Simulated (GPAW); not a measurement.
**WS2 (Tungstenite): convergence and level of theory in optics**

How far do the settings move the optical read-outs of WS2 (Tungstenite)? The cell comes from an older database entry, whose edges can differ from later determinations, mostly by under a per cent.

Method: DFT, RPBE, plane-wave PAW (GPAW data sets), scalar-relativistic, RPA, optical limit, in GPAW 26.7.0.

Most raw output is cut from this account.

The database entry behind the starting cell differs from later determinations by our own check (an axis about 1.4 % long against later determinations), so it need not match the best structure at ambient conditions.

## Step 1: The structure

Symmetry: P6_3/mmc, No. 194, hexagonal system. The conventional cell has a = 3.180 Å, b = 3.180 Å, c = 12.500 Å, α = 90.00°, β = 90.00°, γ = 120.00°. Nearest to W lie 6 S at 2.41 Å. Nearest to S lie 3 W at 2.41 Å. Farther neighbours and most contacts between anions are not listed.

## Step 2: Ground state

First the ground state: is it a metal or has it a gap?

This step: DFT, RPBE, plane-wave PAW (GPAW data sets), scalar-relativistic, ground state (GPAW 26.7.0).

The input, gs.py:

```python
from ase import Atoms
from ase.dft.bandgap import bandgap
from gpaw import GPAW, PW, FermiDirac

atoms = Atoms(['W', 'W', 'S', 'S', 'S', 'S'],
              cell=[[3.179999999980, 0.000000000000, 0.000000000000],
                    [-1.589999999990, 2.753960784017, 0.000000000000],
                    [0.000000000000, 0.000000000000, 12.500000000000]],
              scaled_positions=[[0.666666666667, 0.333333333333, 0.750000000000],
                                [0.333333333333, 0.666666666667, 0.250000000000],
                                [0.666666666667, 0.333333333333, 0.375000000000],
                                [0.333333333333, 0.666666666667, 0.875000000000],
                                [0.666666666667, 0.333333333333, 0.125000000000],
                                [0.333333333333, 0.666666666667, 0.625000000000]],
              pbc=[True, True, True])
atoms.calc = GPAW(mode=PW(450), xc='RPBE', kpts={'size': (8, 8, 2), 'gamma': True},
                  occupations=FermiDirac(0.05), maxiter=150, txt='gs.txt')
print('energy (eV)', atoms.get_potential_energy())
print('Fermi level (eV)', atoms.calc.get_fermi_level())
print('valence electrons', atoms.calc.get_number_of_electrons())
print('gap (eV)', bandgap(atoms.calc, output=None)[0])
print('direct gap (eV)', bandgap(atoms.calc, direct=True, output=None)[0])
atoms.calc.write('gs.gpw')
```

Launch:

```console
> OMP_NUM_THREADS=1 python gs.py
```

Elapsed: 31 s, on 1 thread of Arm Neoverse V1, shared host; peak memory 0.19 GiB.

Numbers from this step:

- energy: -41.85 eV
- Fermi energy: 9.087 eV
- gap on the k-mesh: 1.236 eV
- direct gap on the mesh: 2.187 eV
- electrons: 52

There is a gap, 1.24 eV on this mesh (points off the mesh can give less), so no carriers' term is needed.

## Step 3: Bands for the response

The response needs many more empty bands than the density does.

This step: DFT, RPBE, plane-wave PAW (GPAW data sets), scalar-relativistic, bands at fixed density (GPAW 26.7.0).

The input, nscf.py:

```python
from ase.dft.bandgap import bandgap
from gpaw import GPAW, FermiDirac

calc = GPAW('gs.gpw').fixed_density(kpts={'size': (12, 12, 6), 'gamma': True}, nbands=69, convergence={'bands': 63},
                                    occupations=FermiDirac(0.001), txt='nscf.txt')
print('gap (eV)', bandgap(calc, output=None)[0])
print('direct gap (eV)', bandgap(calc, direct=True, output=None)[0])
print('top band over the Fermi level (eV)', min(calc.get_eigenvalues(kpt=k)[62] for k in range(len(calc.get_ibz_k_points()))) - calc.get_fermi_level())
calc.write('full.gpw', mode='all')
```

Launch:

```console
> OMP_NUM_THREADS=1 python nscf.py
```

Run time: 7.8 min. Hardware: 1 thread; peak memory 0.5 GiB.

Numbers from this step:

| Property | Result |
| --- | --- |
| gap on the k-mesh | 1.096 eV |
| direct gap on the mesh | 1.741 eV |

## Step 4: Dielectric function, RPA

Local fields let the induced charge screen the field inside the cell, which as a rule lowers ε, most along directions where the density is uneven.

This step: DFT, RPBE, plane-wave PAW (GPAW data sets), scalar-relativistic, RPA, optical limit (GPAW 26.7.0).

The input, df.py:

```python
from gpaw.response.df import DielectricFunction

df = DielectricFunction('full.gpw', frequencies={'type': 'nonlinear', 'domega0': 0.03, 'omega2': 8},
                        ecut=30,
                        eta=0.1,
                        nbands=63,
                        txt='df.txt')
for direction in ['x', 'z']:
    df.get_dielectric_function(xc='RPA', direction=direction, filename=f'df_{direction}.csv')
```

Launch:

```console
> OMP_NUM_THREADS=1 python df.py
```

Run time: 56 s. Hardware: 1 thread; peak memory 0.32 GiB.

Numbers from this step:

* electronic dielectric constant ε∞, mean over x, y and z (by symmetry where fewer were run): 9.854
* main peak of Im epsilon, first axis: 2.999 eV

The Im ε has structure finer than the step of the table below, so its rows give means over 0.5 eV, whole bins alone (the curve runs from 0 to 17.7 eV). Peaks (eV: height): E ∥ x 3.02: 16.7, 4.65: 13.8; E ∥ z 3.30: 3.26, 10.10: 6.61, 11.63: 7.91, 14.68: 3.16.

Values under the direct gap are tails of Lorentzian lines. Im ε against photon energy; means over each step:

```tsv
photon energy (eV)	E ∥ x	E ∥ z
0.5	0.1000	0.0136
1.0	0.264	0.0312
1.5	1.20	0.0621
2.0	3.33	0.155
2.5	11.0	1.19
3.0	15.7	2.71
3.5	14.8	2.63
4.0	11.9	2.06
4.5	12.4	1.88
5.0	11.3	1.82
5.5	8.58	1.75
6.0	8.53	1.96
6.5	7.55	2.11
7.0	6.25	2.29
7.5	5.70	2.51
8.0	3.97	2.90
8.5	3.97	3.25
9.0	3.42	3.85
9.5	3.78	4.67
10.0	3.21	5.88
10.5	2.97	5.09
11.0	3.13	5.37
11.5	3.36	6.84
12.0	2.94	7.03
12.5	2.34	4.51
13.0	2.18	3.28
13.5	2.06	2.50
14.0	1.72	2.00
14.5	1.80	2.78
15.0	1.44	2.72
15.5	1.32	2.91
16.0	1.20	2.69
16.5	1.04	2.13
17.0	0.834	1.62
```

## Step 5: ALDA kernel

The adiabatic LDA kernel adds short-range exchange and correlation to the response; in crystals it binds no excitons.

This step: DFT, RPBE, plane-wave PAW (GPAW data sets), scalar-relativistic, linear-response TDDFT with the ALDA kernel, optical limit (GPAW 26.7.0).

df.py: that of step 4 with these lines changed.

```diff
@@ -7,3 +7,3 @@
                         txt='df.txt')
-for direction in ['x', 'z']:
-    df.get_dielectric_function(xc='RPA', direction=direction, filename=f'df_{direction}.csv')
+for direction in ['x']:
+    df.get_dielectric_function(xc='ALDA', direction=direction, filename=f'df_{direction}.csv')
```

Launch:

```console
> OMP_NUM_THREADS=1 python df.py
```

It took 60 s on 1 thread; peak memory 0.66 GiB.

This step gave:

| Property | Result |
| --- | --- |
| electronic dielectric constant ε∞ along x | 12.76 |
| main peak of Im epsilon, first axis | 2.979 eV |

The Im ε has structure finer than the step of the table below, so its rows give means over 0.5 eV, whole bins alone (the curve runs from 0 to 17.7 eV). Peaks (eV: height): base run 3.02: 16.7, 4.65: 13.8; ALDA kernel 2.98: 18.0, 4.65: 14.0.

The runs together. Table of Im ε by photon energy; means over each step:

```tsv
photon energy (eV)	base run	ALDA kernel
0.5	0.1000	0.107
1.0	0.264	0.283
1.5	1.20	1.29
2.0	3.33	3.62
2.5	11.0	12.4
3.0	15.7	16.9
3.5	14.8	14.8
4.0	11.9	11.7
4.5	12.4	12.5
5.0	11.3	11.4
5.5	8.58	8.67
6.0	8.53	8.64
6.5	7.55	7.57
7.0	6.25	6.24
7.5	5.70	5.66
8.0	3.97	3.98
8.5	3.97	3.99
9.0	3.42	3.44
9.5	3.78	3.83
10.0	3.21	3.33
10.5	2.97	3.18
11.0	3.13	3.44
11.5	3.36	3.63
12.0	2.94	3.14
12.5	2.34	2.51
13.0	2.18	2.34
13.5	2.06	2.21
14.0	1.72	1.88
14.5	1.80	1.93
15.0	1.44	1.51
15.5	1.32	1.40
16.0	1.20	1.30
16.5	1.04	1.16
17.0	0.834	0.963
```

ε∞ along x goes from 12.3 to 12.8 and the main peak goes from 3.00 to 2.98 eV, at about the same cost with the bands' step included (this step alone took 60 s, against 56 s). The two runs hold different numbers of directions, so their times don't compare closely.

## Step 6: Tetrahedron sum

Tetrahedron integration interpolates energies linearly between mesh points.

This step: DFT, RPBE, plane-wave PAW (GPAW data sets), scalar-relativistic, RPA, optical limit (GPAW 26.7.0).

df.py: that of step 5 with these lines changed.

```diff
@@ -6,4 +6,5 @@
                         nbands=63,
+                        integrationmode='tetrahedron integration',
                         txt='df.txt')
 for direction in ['x']:
-    df.get_dielectric_function(xc='ALDA', direction=direction, filename=f'df_{direction}.csv')
+    df.get_dielectric_function(xc='RPA', direction=direction, filename=f'df_{direction}.csv')
```

Launch:

```console
> OMP_NUM_THREADS=1 python df.py
```

It took 69 s on 1 thread; peak memory 0.32 GiB.

Read-outs, printed or worked out from the files:

```
electronic dielectric constant ε∞ along x : 13.04
main peak of Im epsilon, first axis       : 3.091 eV
```

The tetrahedron sum gives smoother curves; where it departs from the point sum, at least one of the two isn't converged on this mesh.

The Im ε has structure finer than the step of the table below, so its rows give means over 1 eV, whole bins alone (the curve runs from 0 to 17.7 eV). Peaks (eV: height): base run 3.0: 16.7, 4.7: 13.8; tetrahedron sum 3.1: 21.5, 4.9: 13.8.

The runs together. Table of Im ε by photon energy; means over each step:

```tsv
photon energy (eV)	base run	tetrahedron sum
1	0.309	0.298
2	4.53	5.01
3	14.9	19.0
4	12.3	10.1
5	11.2	12.5
6	8.26	8.80
7	6.44	5.58
8	4.31	3.68
9	3.71	3.53
10	3.27	3.37
11	3.19	2.88
12	2.82	2.86
13	2.23	2.34
14	1.80	1.85
15	1.50	1.67
16	1.20	1.28
17	0.858	0.878
```

ε∞ along x goes from 12.3 to 13.0 and the main peak goes from 3.00 to 3.09 eV, at about the same cost with the bands' step included (this step alone took 69 s, against 56 s). The two runs hold different numbers of directions, so their times don't compare closely.

## Step 7: Bootstrap kernel with scissors of 1 eV

A long-range kernel whose strength is iterated with ε.

This step: DFT, RPBE, plane-wave PAW (GPAW data sets), scalar-relativistic, linear-response TDDFT with the bootstrap kernel, optical limit (GPAW 26.7.0).

The input, df.py:

```python
from gpaw.response.df import DielectricFunction

df = DielectricFunction('full.gpw', frequencies={'type': 'nonlinear', 'domega0': 0.03, 'omega2': 8},
                        ecut=30,
                        eta=0.1,
                        nbands=63,
                        eshift=1,
                        txt='df.txt')
for direction in ['x']:
    df.get_dielectric_function(xc='Bootstrap', direction=direction, filename=f'df_{direction}.csv')
```

Launch:

```console
> OMP_NUM_THREADS=1 python df.py
```

Run time: 56 s. Hardware: 1 thread; peak memory 0.32 GiB.

Numbers from this step:

```
electronic dielectric constant ε∞ along x : 10.96
main peak of Im epsilon, first axis       : 3.948 eV
```

The Im ε has structure finer than the step of the table below, so its rows give means over 1 eV, whole bins alone (the curve runs from 0 to 17.7 eV). Peaks (eV: height): base run 3.0: 16.7, 4.7: 13.8; bootstrap kernel with scissors of 1 eV 3.9: 20.5, 5.6: 14.0.

The runs together. Table of Im ε by photon energy; means over each step:

```tsv
photon energy (eV)	base run	bootstrap kernel with scissors of 1 eV
1	0.309	0.111
2	4.53	0.452
3	14.9	6.49
4	12.3	18.1
5	11.2	12.8
6	8.26	11.0
7	6.44	8.00
8	4.31	6.11
9	3.71	4.09
10	3.27	3.58
11	3.19	3.15
12	2.82	3.11
13	2.23	2.72
14	1.80	2.16
15	1.50	1.74
16	1.20	1.46
17	0.858	1.17
```

ε∞ along x goes from 12.3 to 11.0 and the main peak goes from 3.00 to 3.95 eV, at about the same cost with the bands' step included (this step alone took 56 s, against 56 s). Kernel and scissors change together here, so their effects are mixed. The two runs hold different numbers of directions, so their times don't compare closely.

## Step 8: Fewer bands

Transitions reach only as high as the empty bands summed, and the bands left out also lower the static response.

This step: DFT, RPBE, plane-wave PAW (GPAW data sets), scalar-relativistic, RPA, optical limit (GPAW 26.7.0).

The input, df.py:

```python
from gpaw.response.df import DielectricFunction

df = DielectricFunction('full.gpw', frequencies={'type': 'nonlinear', 'domega0': 0.03, 'omega2': 8},
                        ecut=30,
                        eta=0.1,
                        nbands=38,
                        txt='df.txt')
for direction in ['x']:
    df.get_dielectric_function(xc='RPA', direction=direction, filename=f'df_{direction}.csv')
```

Launch:

```console
> OMP_NUM_THREADS=1 python df.py
```

The job ended after 27 s (1 thread; peak memory 0.31 GiB).

Read-outs, printed or worked out from the files:

* electronic dielectric constant ε∞ along x: 11.82
* main peak of Im epsilon, first axis: 3.002 eV

The runs together. Im ε against photon energy; read off at these points:

```tsv
photon energy (eV)	base run	fewer bands
0.00	0	0
0.50	0.0980	0.0969
1.00	0.253	0.250
1.50	0.838	0.824
1.84	4.21	4.13
2.00	2.61	2.57
2.50	12.8	12.6
3.00	16.7	16.6
3.50	15.1	15.2
4.00	11.0	11.0
4.50	12.0	12.0
4.65	13.8	13.7
5.00	11.4	11.4
5.50	7.86	7.90
6.00	8.94	9.04
6.50	7.71	7.86
7.00	6.21	6.55
7.50	5.95	6.25
8.00	3.71	-
8.50	3.87	-
9.00	3.21	-
9.50	3.91	-
10.00	3.17	-
10.50	3.02	-
11.00	3.08	-
11.50	3.34	-
12.00	3.04	-
12.50	2.29	-
13.00	2.14	-
13.50	2.13	-
14.00	1.68	-
14.50	1.85	-
15.00	1.42	-
15.50	1.36	-
16.00	1.21	-
16.50	1.03	-
17.00	0.817	-
17.50	0.772	-
```

ε∞ along x goes from 12.3 to 11.8 and the main peak stays at 3.00 eV, at about the same cost with the bands' step included (this step alone took 27 s, against 56 s). The two runs hold different numbers of directions, so their times don't compare closely.

## Step 9: Coarser mesh, 6×6×6

The spectrum is a sum over the zone, so the mesh is the first thing to converge.

This step: DFT, RPBE, plane-wave PAW (GPAW data sets), scalar-relativistic, bands at fixed density (GPAW 26.7.0).

nscf.py: that of step 3 with these lines changed.

```diff
@@ -3,3 +3,3 @@
 
-calc = GPAW('gs.gpw').fixed_density(kpts={'size': (12, 12, 6), 'gamma': True}, nbands=69, convergence={'bands': 63},
+calc = GPAW('gs.gpw').fixed_density(kpts={'size': (6, 6, 6), 'gamma': True}, nbands=69, convergence={'bands': 63},
                                     occupations=FermiDirac(0.001), txt='nscf.txt')
```

Launch:

```console
> OMP_NUM_THREADS=1 python nscf.py
```

Run time: 2.6 min. Hardware: 1 thread; peak memory 0.28 GiB.

Against step 3 (now k-mesh 6×6×6), the gap on the k-mesh stays at 1.10 eV.

## Step 10: Dielectric function on the coarser mesh, 6×6×6

A change of the response mesh tests the sum over the zone.

This step: DFT, RPBE, plane-wave PAW (GPAW data sets), scalar-relativistic, RPA, optical limit (GPAW 26.7.0).

df.py: that of step 8 with these lines changed.

```diff
@@ -5,3 +5,3 @@
                         eta=0.1,
-                        nbands=38,
+                        nbands=63,
                         txt='df.txt')
```

Launch:

```console
> OMP_NUM_THREADS=1 python df.py
```

Wall time 21 s (1 thread); peak memory 0.3 GiB.

Numbers from this step:

```
electronic dielectric constant ε∞ along x : 13.03
```

The sum runs over mesh points 0.38 Å⁻¹ apart with no interpolation, so peaks are partly noise of the mesh, and static values can be far off.

The Im ε has structure finer than the step of the table below, so its rows give means over 0.5 eV, whole bins alone (the curve runs from 0 to 17.7 eV). Peaks (eV: height): base run 3.02: 16.7, 4.65: 13.8; dielectric function on the coarser mesh, 6×6×6 1.84: 14.5, 3.14: 17.7, 3.81: 16.7, 4.20: 15.7, 5.97: 12.9, 8.33: 5.68.

The runs together. The Im ε by photon energy; means over each step:

```tsv
photon energy (eV)	base run	dielectric function on the coarser mesh, 6×6×6
0.5	0.1000	0.139
1.0	0.264	0.420
1.5	1.20	3.21
2.0	3.33	7.87
2.5	11.0	6.64
3.0	15.7	16.2
3.5	14.8	12.5
4.0	11.9	14.8
4.5	12.4	12.9
5.0	11.3	9.47
5.5	8.58	7.13
6.0	8.53	10.9
6.5	7.55	8.18
7.0	6.25	6.29
7.5	5.70	4.33
8.0	3.97	3.89
8.5	3.97	4.95
9.0	3.42	2.97
9.5	3.78	4.04
10.0	3.21	2.77
10.5	2.97	2.76
11.0	3.13	3.64
11.5	3.36	3.31
12.0	2.94	2.41
12.5	2.34	2.52
13.0	2.18	2.27
13.5	2.06	2.29
14.0	1.72	1.86
14.5	1.80	1.59
15.0	1.44	1.40
15.5	1.32	1.38
16.0	1.20	1.31
16.5	1.04	0.904
17.0	0.834	0.810
```

ε∞ along x goes from 12.3 to 13.0, in 34 % of the base run's time with the bands' step included (this step alone took 21 s, against 56 s). The two runs hold different numbers of directions, so their times don't compare closely.

## Step 11: The ladder

Times include the step that made the bands; memory is that of the last step alone.

Times are for 1 thread of Arm Neoverse V1, shared host. Results by setting:

```tsv
no.	run	electronic dielectric constant ε∞ along x	time	memory (GiB)
1	dielectric function, RPA	12.32	8.7 min	0.32
2	ALDA kernel	12.76	8.8 min	0.66
3	tetrahedron sum	13.04	9 min	0.32
4	bootstrap kernel with scissors of 1 eV	10.96	8.7 min	0.32
5	fewer bands	11.82	8.2 min	0.31
6	dielectric function on the coarser mesh, 6×6×6 (k not converged)	13.03	3 min	0.3
```

## Step 12: Outcome

```json
{
 "electronic dielectric constant ε∞, mean over x, y and z (by symmetry where fewer were run) (RPA)": "9.85",
 "main peak of Im epsilon, first axis": "3.00 eV"
}
```

What this shows: ε∞ moves most in “bootstrap kernel with scissors of 1 eV, E ∥ x” (-11 %), “tetrahedron sum, E ∥ x” (+6 %) and “dielectric function on the coarser mesh, 6×6×6, E ∥ x” (+6 %). On the mesh the gap is 1.10 eV and the least direct gap 1.74 eV, so on this mesh the band edges lie at different points. Across the runs of step 11 the electronic dielectric constant ε∞ along x runs from 11.0 (bootstrap kernel with scissors of 1 eV) to 13.0 (tetrahedron sum), while the wall time spans a factor of 3.0. In the base spectrum excitons and phonon-assisted transitions are missing; RPBE gaps are as a rule too small, which pulls the onset down and ε∞ up. Long-range and bootstrap kernels model the attraction of electron and hole only roughly. Spin-orbit coupling is left out although heavy atoms are present. The sum runs over mesh points, so small or evenly spaced maxima can still be ripples of the mesh. The curves end at 18 eV, about where the summed bands run out. In this version of GPAW the matrix elements of the optical limit are incomplete, which can lower ε − 1 by up to a tenth where first-row anions or d states rule, and shift it by more in d metals.

[Machine, clock and banner lines and Python warnings are left out of the logs.]

[Logs are printed without paths, hosts, clocks, repeated set-up lines and the standing remarks that a program may print on its own settings, such as how far it seeks lower states.]

[Hosts, paths, dates, database ids (printed as entryN), source tags and the programs' standing remarks are cut or masked in the printed files.]
